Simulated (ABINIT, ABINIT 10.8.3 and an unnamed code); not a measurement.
**Do two plane-wave codes agree on NaCoO2 (P6_3/mmc)?**

At matched settings, how closely do two programs agree for NaCoO2 (P6_3/mmc)?

Program: ABINIT 10.8.3 and the unnamed code. Level of theory: LDA and many-body steps on it, plane waves. Results are calculated unless marked as measured.

Report form: the programs' logs are mostly left out.

In doubt: one-shot GW on d or f shells is unsure (step 5), so the values of those runs are not to be relied on.

### 1. The structure

It takes space group P6_3/mmc (No. 194, hexagonal). The conventional cell has a = 2.877 Å, b = 2.877 Å, c = 10.390 Å, α = 90.00°, β = 90.00°, γ = 120.00°. Nearest to Na lie 6 O at 2.31 Å. Nearest to Co lie 6 O at 1.93 Å. Nearest to O lie 3 Co at 1.93 Å and 3 Na at 2.31 Å. Farther neighbours and most contacts between anions are not listed.

Coordinates:

```cif
data_structure
_symmetry_space_group_name_H-M 'P6_3/mmc'
_symmetry_Int_Tables_number 194
_cell_length_a 2.8772
_cell_length_b 2.8772
_cell_length_c 10.3899
_cell_angle_alpha 90.000
_cell_angle_beta 90.000
_cell_angle_gamma 120.000
_cell_volume 74.49
loop_
_atom_site_label
_atom_site_type_symbol
_atom_site_symmetry_multiplicity
_atom_site_Wyckoff_symbol
_atom_site_fract_x
_atom_site_fract_y
_atom_site_fract_z
_atom_site_occupancy
Na1 Na 2 d 0.66667 0.33333 0.25000 1
Co1 Co 2 a 0.00000 0.00000 0.50000 1
O1 O 4 f 0.33333 0.66667 0.40482 1
```

The cell and positions are those that the Materials Project relaxed with its own functionals (PBE, PBE+U or r2SCAN), kept fixed.

### 2. Empty states on the mesh, 3×3×1 mesh, 227 bands

This step: ABINIT 10.8.3; DFT, LDA, plane waves, norm-conserving pseudopotentials.

The sums over transitions need many empty states on a uniform mesh; this step solves for them.

run.abi reads:

```
acell 3*1.0 Angstrom
rprim 
  2.877190663968 0.000000000007 0.000000000000
  -1.438595331990 2.491720206524 0.000000000000
  0.000000000000 0.000000000000 10.389859300000
ntypat 3
znucl 11 27 8
natom 8
typat 1 1 2 2 3 3 3 3
xred 
  0.666666666667 0.333333333333 0.250000000000
  0.333333333333 0.666666666667 0.750000000000
  -0.000000000000 -0.000000000000 0.500000000000
  -0.000000000000 -0.000000000000 0.000000000000
  0.333333333333 0.666666666667 0.404821040000
  0.666666666667 0.333333333333 0.595178960000
  0.666666666667 0.333333333333 0.904821040000
  0.333333333333 0.666666666667 0.095178960000
pp_dirpath "pseudos"
pseudos "Na.upf, Co.upf, O.upf"
ecut 42
ngkpt 3 3 1
nshiftk 1
shiftk 0 0 0
kptopt 1
chksymbreak 0
iscf -2
irdden 1
istwfk *1
nband 227
nbdbuf 20
tolwfr 1e-09
nstep 60
prtvol 0
indata_prefix "in"
outdata_prefix "out"
tmpdata_prefix "tmp"
```

The run is started by

```console
OMP_NUM_THREADS=1 mpirun -n 3 abinit run.abi > log
```

This step gave:

```
gap                                                           : 0.8289 eV
k of the valence top                                          : 0, 0, 0
k of the conduction bottom                                    : 0.3333, 0, 0
least direct gap                                              : 0.9219 eV
k points computed                                             : 3
lowest point of the top converged band, above the valence top : 87.2661 eV
```

On this mesh the gap is 0.829 eV.

The density comes from a self-consistent run that is not shown.

### 3. Screening, 3×3×1 mesh, 106 bands, screening to 114.3 eV

The RPA dielectric matrix is built and inverted for each q.

This step: RPA screening on LDA, plane waves, norm-conserving pseudopotentials.

Changes to run.abi since step 2:

```diff
@@ -26,10 +26,11 @@
 chksymbreak 0
-iscf -2
-irdden 1
 istwfk *1
-nband 227
-nbdbuf 20
-tolwfr 1e-09
-nstep 60
-prtvol 0
+occopt 1
+irdwfk 1
+optdriver 3
+nband 106
+ecuteps 4.2
+inclvkb 2
+awtr 1
+symchi 1
 indata_prefix "in"
```

The run is started by

```console
OMP_NUM_THREADS=1 mpirun -n 4 abinit run.abi > log
```

This step gave:

- ε∞ with local fields, on this mesh, along the program's q direction: 9.286
- the same without local fields: 9.861
- plasma frequency: 37.51 eV
- plane waves in the screening matrix: 229

Local fields lower ε∞ by 6 %. On a Γ-centred mesh this coarse the value itself is usually too large, while a short band sum pulls it down.

### 4. ABINIT, norm-conserving, Godby-Needs plasmon pole

The self-energy is evaluated for the states that the input lists, and the levels follow from it, in one-shot runs by the linearised quasiparticle equation.

This step: G0W0 on LDA, plane waves, norm-conserving pseudopotentials.

Changes to run.abi since step 3:

```diff
@@ -29,8 +29,17 @@
 irdwfk 1
-optdriver 3
+optdriver 4
 nband 106
+gwcalctyp 0
+ecutsigx 42
+symsigma 1
+nkptgw 2
+kptgw 
+  0.0000000000 0.0000000000 0.0000000000
+  0.3333333333 0.0000000000 0.0000000000
+bdgw 
+  37 40
+  37 40
 ecuteps 4.2
-inclvkb 2
-awtr 1
-symchi 1
+irdscr 1
+ppmodel 1
 indata_prefix "in"
```

Numbers from this step:

| Property | Result |
| --- | --- |
| G0W0 gap on the points computed | 1.836 eV |
| starting gap on the mesh | 0.8289 eV |
| k of the valence top | 0, 0, 0 |
| k of the conduction bottom | 0.3333, 0, 0 |
| Z at the valence top | 0.723 |
| Z at the conduction bottom | 0.735 |
| least direct G0W0 gap on the computed points | 1.896 eV |

The gap on the mesh goes from 0.83 eV to 1.84 eV, a correction of +1.01 eV.

### 5. The unnamed code, norm-conserving, Godby-Needs plasmon pole

This step: unnamed code; G0W0 on LDA, plane waves, norm-conserving pseudopotentials.

Now the one-shot GW correction: screening in the RPA, then the self-energy of the levels asked for.

input.yaml reads:

```yaml
crystal:
  lattice:
    - [2.877190664, 0.0, 0.0]
    - [-1.438595332, 2.4917202065, 0.0]
    - [0.0, 0.0, 10.3898593]
  atoms:
    - { symbol: Na, position: [0.6666666667, 0.3333333333, 0.25] }
    - { symbol: Na, position: [0.3333333333, 0.6666666667, 0.75] }
    - { symbol: Co, position: [0.0, 0.0, 0.5] }
    - { symbol: Co, position: [0.0, 0.0, 0.0] }
    - { symbol: O, position: [0.3333333333, 0.6666666667, 0.40482104] }
    - { symbol: O, position: [0.6666666667, 0.3333333333, 0.59517896] }
    - { symbol: O, position: [0.6666666667, 0.3333333333, 0.90482104] }
    - { symbol: O, position: [0.3333333333, 0.6666666667, 0.09517896] }
kpoints:
  mp_grid: { grid: [3, 3, 1] }
hamiltonian:
  xc: lda
  pseudopotentials: { kind: nc, accuracy: standard }
scf:
  occupations: { method: fixed }
gw:
  n_empty_bands: 68
  ecut_chi: 114.29
  qp_bands: [v2, c2]
  qp_kpoints: [[0.0, 0.0, 0.0], [0.3333333333333, 0.0, 0.0]]
  screening: { model: godby_needs }
  pair_densities: pseudo
  plasmon_pole_fit_frequency: 37.5081
basis:
  ecutwfc: 1142.88
```

The run is started by

```console
dft run input.yaml --threads 4 --pin off --max-ram 7372MiB --backend cpu --events-out ev --progress --plain --runs-dir out
```

Wall time 2.7 s (4 threads); peak memory 0.69 GiB.

This step gave:

```yaml
g0w0_gap_on_the_points_computed: 1.859 eV
starting_gap_on_the_mesh: 0.8393 eV
z_at_the_valence_top: 0.7258
z_at_the_conduction_bottom: 0.7356
k_of_the_valence_top: 0, 0, 0
k_of_the_conduction_bottom: 0, 0.3333, 0
gap_by_the_linearised_equation: 1.864 eV
```

Against G0W0 in ABINIT (3×3×1 mesh, 106 bands, screening to 114.3 eV, Godby-Needs plasmon pole), the gap moves by +0.023 eV.

### 6. The runs together

Times are wall times on the hardware named with each run, good to a factor of about two.

| run | mesh | bands | screening cutoff (eV) | DFT gap (eV) | gap on the mesh (eV) | direct (eV) | ε∞ used | time |
| --- | --- | --- | --- | --- | --- | --- | --- | --- |
| ABINIT, norm-conserving, Godby-Needs plasmon pole | 3×3×1 | 106 | 114.3 | 0.829 | 1.836 | 1.896 | 9.29 | - |
| unnamed code, norm-conserving, Godby-Needs plasmon pole | 3×3×1 | 106 | 114.29 | 0.839 | 1.859 | - | 8.49 | 2.7 s |

### 7. Results

```yaml
abinit_norm_conserving_godby_needs_plasmon_pole: 1.836 eV
dft_norm_conserving_godby_needs_plasmon_pole: 1.859 eV
known_limits: not at the basis limit; no spin polarisation; d states lean on the start; coarse k mesh
```

unnamed code, norm-conserving, Godby-Needs plasmon pole lies +0.023 eV from ABINIT, norm-conserving, Godby-Needs plasmon pole; the starts differ by +0.010 eV and the shifts by +0.012 eV. The unnamed code solves the quasiparticle equation for its root while ABINIT linearises it; linearised, the unnamed code gives 1.864 eV, +0.028 eV from ABINIT. The unnamed code builds its density on the GW mesh itself and its time holds the whole chain; ABINIT read a density from a denser mesh. Bands and cutoff are finite, so the gap is not at the basis limit. The miss can reach some tenths of an eV and take either sign; the mesh is an error of its own. In the G0W0 runs levels were corrected at 2 k points alone, so a gap called «on the mesh» is the least over those, and an edge elsewhere would be missed. A denser mesh or path gives a starting gap of 0.60 eV: the GW mesh misses a band edge, so its gaps are not the fundamental one. Mesh or cutoff lie under what a gap needs, so these runs test behaviour and cost; their gaps are not to be quoted. The 3×3×1 mesh is coarse for this cell (its supercell is 9 Å along the shortest edge). The RPA ε∞ on it, from the LDA start, is 6.31 and 9.59; such meshes misread the long-range screening, most where the gap is narrow. The runs have no spin polarisation. For a closed low-spin shell that is the natural state; where a d or f shell is open it is a constraint, and the gap is then not the crystal's own. With d states at the gap, one-shot GW leans hard on its start.

[Paths, hosts, dates, memory and timing lines, banners, echoed tables and standing remarks are left out of the program output.]

[Logs are printed without paths, hosts, clocks, repeated set-up lines and the standing remarks that a program may print on its own settings, such as how far it seeks lower states.]

[Runs of the session that timed out or met a known fault of the program may be left out.]

[Hosts, paths, dates, database ids (printed as entryN), source tags and the programs' standing remarks are cut or masked in the printed files.]

[G0W0 gaps are taken among the corrected bands and points alone; a level outside them can change the order at an edge.]

[Where the unnamed code stands beside ABINIT at settings called matched, ABINIT's density can come from a denser mesh and the files from another edition; pairs whose starting gaps differed by over 0.03 eV were left out, so agreement reads better than it is.]
